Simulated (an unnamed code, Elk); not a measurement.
# GeSe (model structure) sheet: optical absorption, part 2 of 2

Wanted: the polarisability per area and the absorbance of a GeSe (model structure) sheet. The cell was made here by substitution or stacking, whether or not such a phase is known. The cell is first relaxed with the unnamed code.

Elk 11.2.3 (patched build); DFT, PBE, all-electron APW+lo, Dirac cores, scalar-relativistic bands, independent-particle optical response without local fields.

So far: The structure; Relaxation.

## 3. Ground state

The self-consistent density comes first; it also tells whether there is a gap, which decides the occupations and the need for a Drude term.

This step: DFT, PBE, all-electron APW+lo, Dirac cores, scalar-relativistic bands, ground state (Elk 11.2.3 (patched build)).

The cell differs from the one that the last finished run ended in (c 29.484 → 18.681 Å).

elk.in reads:

```
tasks
  0
  120

xctype
  20

nempty
  11

lorbcnd
  .true.

rgkmax
  7.0

swidth
  0.0018375

maxscl
  100

epsengy
  1e-05

sppath
  './'

avec
  8.1316881752 0.0000000000 0.0000000000
  0.0000000000 7.5065473672 0.0000000000
  0.0000000000 0.0000000000 35.3020489452

atoms
  2
  'Se.in'
  2
  0.1107494455 1.0000000000 0.4307047193   0.000 0.000 0.000
  0.6107494455 0.5000000000 0.5692952807   0.000 0.000 0.000
  'Ge.in'
  2
  0.0192505545 0.0000000000 0.5651276338   0.000 0.000 0.000
  0.5192505545 0.5000000000 0.4348723662   0.000 0.000 0.000

ngridk
  8 8 1

vkloff
  0.5000 0.5000 0.0000
```

On the command line:

```bash
$ OMP_NUM_THREADS=2 elk
```

Numbers of over 12 decimals in the logs are rounded to 6 here.

The program printed:

```text
┌─────────────────────────┐
│ Elk code version 11.2.3 │
└─────────────────────────┘

All units are atomic (Hartree, Bohr, etc.)

┌─────────────────────────────────────────────────┐
│ Ground-state run starting from atomic densities │
└─────────────────────────────────────────────────┘

Lattice vectors :
   8.131688175       0.000000000       0.000000000
   0.000000000       7.506547367       0.000000000
   0.000000000       0.000000000       35.30204895

Reciprocal lattice vectors :
  0.7726790762       0.000000000       0.000000000
   0.000000000      0.8370273309       0.000000000
   0.000000000       0.000000000      0.1779835872

Unit cell volume      :    2154.868926
Brillouin zone volume :   0.1151115088

Muffin-tin inner radius fraction :   0.1000000000E-01

Nuclei treated as point charges

Species : 1 (Se)
 parameters loaded from : Se.in
 name : selenium
 nuclear charge    :   -34.00000000
 electronic charge :    34.00000000
 atomic mass :    143935.2749
 muffin-tin radius :    2.376689938
 number of radial points in muffin-tin :    993
 inner part over the whole radius :   0.9847090778E-02
 number on inner part of muffin-tin    :    702
 approximate nuclear radius :   0.7785908700E-04
 number of mesh points to nuclear radius :    343
 atomic positions (lattice), magnetic fields (Cartesian) :
  1 :   0.00000000  0.00000000  0.00000000    0.00000000  0.00000000  0.00000000
  2 :   0.50000000  0.50000000  0.13859056    0.00000000  0.00000000  0.00000000

Species : 2 (Ge)
 parameters loaded from : Ge.in
 name : germanium
 nuclear charge    :   -32.00000000
 electronic charge :    32.00000000
 atomic mass :    132414.6196
 muffin-tin radius :    2.376689938
 number of radial points in muffin-tin :    993
 inner part over the whole radius :   0.9935039971E-02
 number on inner part of muffin-tin    :    702
 approximate nuclear radius :   0.7637961215E-04
 number of mesh points to nuclear radius :    340
 atomic positions (lattice), magnetic fields (Cartesian) :
  1 :   0.90850111  0.00000000  0.13442291    0.00000000  0.00000000  0.00000000
  2 :   0.40850111  0.50000000  0.00416765    0.00000000  0.00000000  0.00000000

Total number of atoms per unit cell :    4
Total muffin-tin volume :    224.9397370
 ratio of muffin-tin to unit cell volume :   0.1043867375

Spin treatment :
 spin-unpolarised

Number of Bravais lattice symmetries :    8
Number of crystal symmetries         :    4
Crystal has no inversion symmetry
Complex Hermitian eigensolver will be used

k-point grid :      8     8     1
k-point offset :   0.5000000000      0.5000000000       0.000000000
k-point set is reduced with full crystal symmetry group
Total number of k-points :       32

Muffin-tin radius times maximum |G+k| :    7.000000000
 using average radius
Maximum |G+k| for APW functions       :    2.945272704
Maximum (1/2)|G+k|²                   :    4.337315651
Maximum |G| for potential and density :    12.00000000
Constant for pseudocharge density :    7
 order of it for each species :   14  14
 order of it for pair densities of each species (exact exchange by exxq0 0: 14) :   10  10
Radial integration step length :    1

G-vector grid sizes :     32    30   135
Number of G-vectors :    62957

Maximum angular momentum used for
 APW functions            :    8
 outer part of muffin-tin :    6
 inner part of muffin-tin :    2

Total nuclear charge    :   -132.0000000
Total core charge       :    72.00000000
Total valence charge    :    60.00000000
Total excess charge     :    0.000000000
Total electronic charge :    132.0000000

Effective Wigner radius, rₛ :    1.573690921

Number of empty states         :     44
Total number of valence states :     75
Total number of core states    :     72

Conduction state local-orbitals added automatically
Third-order local-orbitals added for an l without core states : F
Total number of local-orbitals :    256

Exchange-correlation functional :     20     0     0
 Perdew-Burke-Ernzerhof, Phys. Rev. Lett. 77, 3865 (1996)
 gradient requirement :    1
 generalised gradient approximation (GGA)

Smearing type :    3
 Fermi-Dirac
Smearing width :   0.1837500000E-02
Effective electronic temperature (K) :    580.2366081

Mixing type :    3
 Broyden mixing, J. Phys. A: Math. Gen. 17, L317 (1984)

Kohn-Sham potential initialised from atomic data

┌──────────────────────────────┐
│ Self-consistent loop started │
└──────────────────────────────┘

┌─────────────────┐
│ Loop number : 1 │
└─────────────────┘

Energies :
 Fermi                       :    -0.106549
 sum of occupied eigenvalues :     -5272.7899659684
 electron kinetic            :      9264.4555834322
 core electron kinetic       :      8533.4812284311
 Coulomb                     :     -17988.179793335
 Coulomb potential           :     -14090.751122892
 nuclear-nuclear             :      1910.0334803152
 electron-nuclear            :     -25711.949624291
 Hartree                     :      5813.7363506406
 Madelung                    :     -10942.804231889
 xc potential                :     -446.49442650881
 exchange                    :     -329.11745366209
 correlation                 :     -6.444151
 electron entropic           :    -0.14415599490414E-08
 total energy                :     -9059.2858144836

Density of states at Fermi energy :   0.2501968372E-04
 (states/Hartree/unit cell)

Estimated indirect band gap :   0.5837216287E-01
 from k-point 5 to k-point 25
Estimated direct band gap   :   0.5852983883E-01
 at k-point 4

Charges :
 core                        :    72.00000000
 valence                     :    60.00000000
 interstitial                :    6.716232976
 muffin-tins (core leakage)
  species : 1 (Se)
   atom 1                    :    32.48652595     (  0.6745267275E-04)
   atom 2                    :    32.48652595     (  0.6745267275E-04)
  species : 2 (Ge)
   atom 1                    :    30.15535757     (  0.3806951947E-03)
   atom 2                    :    30.15535757     (  0.3806951947E-03)
 total in muffin-tins        :    125.2837670
 total calculated charge     :    131.9994135
 total charge                :    132.0000000
 error                       :   0.5864711167E-03

┌─────────────────┐
│ Loop number : 2 │
└─────────────────┘

Energies :
 Fermi                       :    -0.105923
 sum of occupied eigenvalues :     -5272.6974688074
 electron kinetic            :      9263.9561333277
 core electron kinetic       :      8533.1798439413
 Coulomb                     :     -17988.152675431
 Coulomb potential           :     -14090.778473823
 nuclear-nuclear             :      1910.0334803152
 electron-nuclear            :     -25711.867590874
 Hartree                     :      5813.6814351281
 Madelung                    :     -10942.763438520
 xc potential                :     -445.87512831234
 exchange                    :     -329.11588028861
 correlation                 :     -6.444130
 electron entropic           :    -0.14678067261194E-08
 total energy                :     -9059.7565521139

Density of states at Fermi energy :   0.2550183430E-04
 (states/Hartree/unit cell)

Estimated indirect band gap :   0.5832055625E-01
 from k-point 5 to k-point 25
Estimated direct band gap   :   0.5844244715E-01
 at k-point 4

Charges :
 core                        :    72.00000000
 valence                     :    60.00000000
 interstitial                :    6.717355314
 muffin-tins (core leakage)
  species : 1 (Se)
   atom 1                    :    32.48414378     (  0.6746822559E-04)
   atom 2                    :    32.48414378     (  0.6746822559E-04)
  species : 2 (Ge)
   atom 1                    :    30.15717856     (  0.3805879785E-03)
   atom 2                    :    30.15717856     (  0.3805879785E-03)
 total in muffin-tins        :    125.2826447
 total calculated charge     :    131.9994127
 total charge                :    132.0000000
 error                       :   0.5872697415E-03

RMS change in Kohn-Sham potential (target) :   0.1607726280     (  0.1000000000E-05)
Absolute change in total energy (target)   :   0.4707376303     (  0.1000000000E-04)

[... 12 loops left out ...]

┌──────────────────┐
│ Loop number : 15 │
└──────────────────┘

Energies :
 Fermi                       :    -0.44323477550712E-01
 sum of occupied eigenvalues :     -5264.2737936209
 electron kinetic            :      9263.5173282525
 core electron kinetic       :      8532.4340779746
 Coulomb                     :     -17986.702542130
 Coulomb potential           :     -14091.279847435
 nuclear-nuclear             :      1910.0334803152
 electron-nuclear            :     -25708.426424139
 Hartree                     :      5811.6904016938
 Madelung                    :     -10941.062618412
 xc potential                :     -436.51127443834
 exchange                    :     -329.05649225720
 correlation                 :     -6.442050
 electron entropic           :    -0.29764936962017E-08
 total energy                :     -9058.6837566013

Density of states at Fermi energy :   0.5413768681E-04
 (states/Hartree/unit cell)

Estimated indirect band gap :   0.5491278043E-01
 from k-point 4 to k-point 4
Estimated direct band gap   :   0.5491278043E-01
 at k-point 4

Charges :
 core                        :    72.00000000
 valence                     :    60.00000000
 interstitial                :    6.706977590
 muffin-tins (core leakage)
  species : 1 (Se)
   atom 1                    :    32.39569403     (  0.6751979675E-04)
   atom 2                    :    32.39569403     (  0.6751979675E-04)
  species : 2 (Ge)
   atom 1                    :    30.25081717     (  0.3755029830E-03)
   atom 2                    :    30.25081717     (  0.3755029830E-03)
 total in muffin-tins        :    125.2930224
 total calculated charge     :    131.9993714
 total charge                :    132.0000000
 error                       :   0.6285657138E-03

RMS change in Kohn-Sham potential (target) :   0.4899200444E-07 (  0.1000000000E-05)
Absolute change in total energy (target)   :   0.3743305570E-05 (  0.1000000000E-04)

Convergence targets achieved

┌──────────────────┐
│ Loop number : 16 │
└──────────────────┘

Energies :
 Fermi                       :    -0.44323454564691E-01
 sum of occupied eigenvalues :     -5264.2737905622
 electron kinetic            :      9263.5173315721
 core electron kinetic       :      8532.4340795597
 Coulomb                     :     -17986.702542191
 Coulomb potential           :     -14091.279848345
 nuclear-nuclear             :      1910.0334803152
 electron-nuclear            :     -25708.426423148
 Hartree                     :      5811.6904006411
 Madelung                    :     -10941.062618019
 xc potential                :     -436.51127378907
 exchange                    :     -329.05649226522
 correlation                 :     -6.442050
 electron entropic           :    -0.29764921109826E-08
 total energy                :     -9058.6837533486

Density of states at Fermi energy :   0.5413765584E-04
 (states/Hartree/unit cell)

Estimated indirect band gap :   0.5491278251E-01
 from k-point 4 to k-point 4
Estimated direct band gap   :   0.5491278251E-01
 at k-point 4

Charges :
 core                        :    72.00000000
 valence                     :    60.00000000
 interstitial                :    6.706977371
 muffin-tins (core leakage)
  species : 1 (Se)
   atom 1                    :    32.39569406     (  0.6751979495E-04)
   atom 2                    :    32.39569406     (  0.6751979495E-04)
  species : 2 (Ge)
   atom 1                    :    30.25081725     (  0.3755029877E-03)
   atom 2                    :    30.25081725     (  0.3755029877E-03)
 total in muffin-tins        :    125.2930226
 total calculated charge     :    131.9993714
 total charge                :    132.0000000
 error                       :   0.6285658585E-03

┌──────────────────────────────┐
│ Self-consistent loop stopped │
└──────────────────────────────┘

Warning : core states of species 2 leak from the muffin-tin :   0.3755029877E-03

Warning : the occupied levels lie far from the species files' linearisation energy :   0.3527895231

Wrote STATE.OUT
```

Read-outs, printed or worked out from the files:

- total energy: -9059 Ha
- Fermi energy: -1.206 eV
- DOS at the Fermi level: 1.99e-6 states/eV/cell
- gap on the k-mesh: 1.494 eV
- direct gap on the mesh: 1.494 eV

There is a gap, 1.49 eV on this mesh (points off the mesh can give less), so no carriers' term is needed.

## 4. Independent particles

The spectrum is a sum over vertical transitions between filled and empty bands at the fixed density, so many empty bands are needed.

This step: DFT, PBE, all-electron APW+lo, Dirac cores, scalar-relativistic bands, independent-particle optical response without local fields (Elk 11.2.3 (patched build)).

elk.in: that of step 3 with these lines changed.

```diff
@@ -1,4 +1,7 @@
 tasks
-  0
-  120
+  121
+
+optcomp
+  1 1
+  3 3
 
@@ -17,9 +20,7 @@
 swidth
-  0.0018375
+  0.0073499
 
-maxscl
-  100
-
-epsengy
-  1e-05
+wplot
+  400 100 0
+  0.0 1.10248
```

On the command line:

```bash
$ OMP_NUM_THREADS=2 elk
```

The program printed:

```text
┌─────────────────────────────────┐
│ Elk code version 11.2.3 started │
└─────────────────────────────────┘

Info(readinput): the functional depends on the density's gradient
 muffin-tin radial points multiplied by    2.00000
 (not where nrmtscf is given)

┌────────────────────┐
│ Current task : 121 │
└────────────────────┘
Info(checkmt): changed muffin-tin radius of species 1 (Se) from   2.4000 to   2.3767
Info(checkmt): changed muffin-tin radius of species 2 (Ge) from   2.4000 to   2.3767

Info(findsymcrys): atomic basis shift (lattice) :
  0.8892505545       0.000000000      0.5692952807
See GEOMETRY.OUT for new atomic positions

Info(dielectric):
 dielectric tensor written to EPSILON_ij.OUT
 optical conductivity written to SIGMA_ij.OUT
 for components
  i = 1, j = 1
  i = 3, j = 3

┌──────────────────┐
│ Elk code stopped │
└──────────────────┘
```

Numbers from this step:

- static polarisability along x: 8.624 Å

Sum at mesh points, not converged in k; values under the direct gap are tails of Lorentzian lines. Table of absorbance of the free sheet, E ∥ x by photon energy; read off at these points:

photon energy (eV), absorbance of the free sheet, E ∥ x (%) and a bar:
```
     0.00        0.0 
     0.50        0.1 
     1.00        0.8 #
     1.50        5.6 #########
     2.00        9.3 ###############
     2.33       17.4 #############################
     2.50       17.1 ############################
     3.00       14.9 #########################
     3.50       18.2 ##############################
     4.00       10.5 #################
     4.50       10.6 #################
     5.00        9.1 ###############
     5.50        7.9 #############
     6.00        6.1 ##########
     6.50        6.0 ##########
     7.00        6.2 ##########
     7.50        5.2 #########
     8.00        7.8 #############
     8.32        9.8 ################
     8.50        8.9 ###############
     9.00        7.5 ############
     9.50        5.8 ##########
    10.00        5.7 #########
    10.50        4.7 ########
    11.00        5.1 ########
    11.50        3.8 ######
    12.00        3.7 ######
    12.50        3.1 #####
    13.00        2.8 #####
    13.50        2.3 ####
    14.00        2.5 ####
    14.50        2.6 ####
    15.00        2.4 ####
```

The Im polarisability per area, E ∥ x has structure finer than the step of the table below, so its rows give means over 0.5 eV, whole bins alone (the curve runs from 0 to 15.4 eV). Peaks (eV: height): 2.25: 14.5, 3.52: 10.3.

Sum at mesh points, not converged in k; values under the direct gap are tails of Lorentzian lines. Table of Im polarisability per area, E ∥ x by photon energy; means over each step:

| photon energy (eV) | Im polarisability per area, E ∥ x (Å) |
| --- | --- |
| 0.5 | 0.361 |
| 1.0 | 1.35 |
| 1.5 | 5.34 |
| 2.0 | 9.25 |
| 2.5 | 13.2 |
| 3.0 | 9.63 |
| 3.5 | 9.27 |
| 4.0 | 5.17 |
| 4.5 | 4.13 |
| 5.0 | 3.20 |
| 5.5 | 2.47 |
| 6.0 | 1.75 |
| 6.5 | 1.58 |
| 7.0 | 1.46 |
| 7.5 | 1.20 |
| 8.0 | 1.67 |
| 8.5 | 1.83 |
| 9.0 | 1.43 |
| 9.5 | 1.09 |
| 10.0 | 0.943 |
| 10.5 | 0.752 |
| 11.0 | 0.759 |
| 11.5 | 0.563 |
| 12.0 | 0.503 |
| 12.5 | 0.403 |
| 13.0 | 0.354 |
| 13.5 | 0.288 |
| 14.0 | 0.291 |
| 14.5 | 0.278 |
| 15.0 | 0.256 |

## 5. What came out

| Item | Value |
| --- | --- |
| static polarisability along x | 8.62 Å |

**Reading.** At this level (PBE, independent particles) the GeSe sheet has a static in-plane polarisability of 8.62 Å and absorbs 17.0 % of green light at normal incidence. On the mesh the gap is 1.49 eV and the least direct gap 1.49 eV. Excitons and phonon-assisted transitions are missing, and so are local fields; PBE gaps are as a rule too small, which pulls the onset down and the polarisability up. The curves end at 15 eV, about where the summed bands run out. In the base run the cell is 18.7 Å high, and the in-plane polarisability is (ε − 1) times that height over 4π; a run in another cell uses its own height. The sum runs over mesh points 0.20 Å⁻¹ apart with no interpolation, so peaks are partly noise of the mesh and static values carry its error. The mesh is shifted off Γ, so gaps read from it can miss the band edges. Besides steps told in other documents, this task had 4 steps that ran out of time; those not told in a step above aren't shown.

[Machine, clock and banner lines and Python warnings are left out of the logs.]

[Logs are printed without paths, hosts, clocks, repeated set-up lines and the standing remarks that a program may print on its own settings, such as how far it seeks lower states.]

[Hosts, paths, dates, database ids (printed as entryN), source tags and the programs' standing remarks are cut or masked in the printed files.]
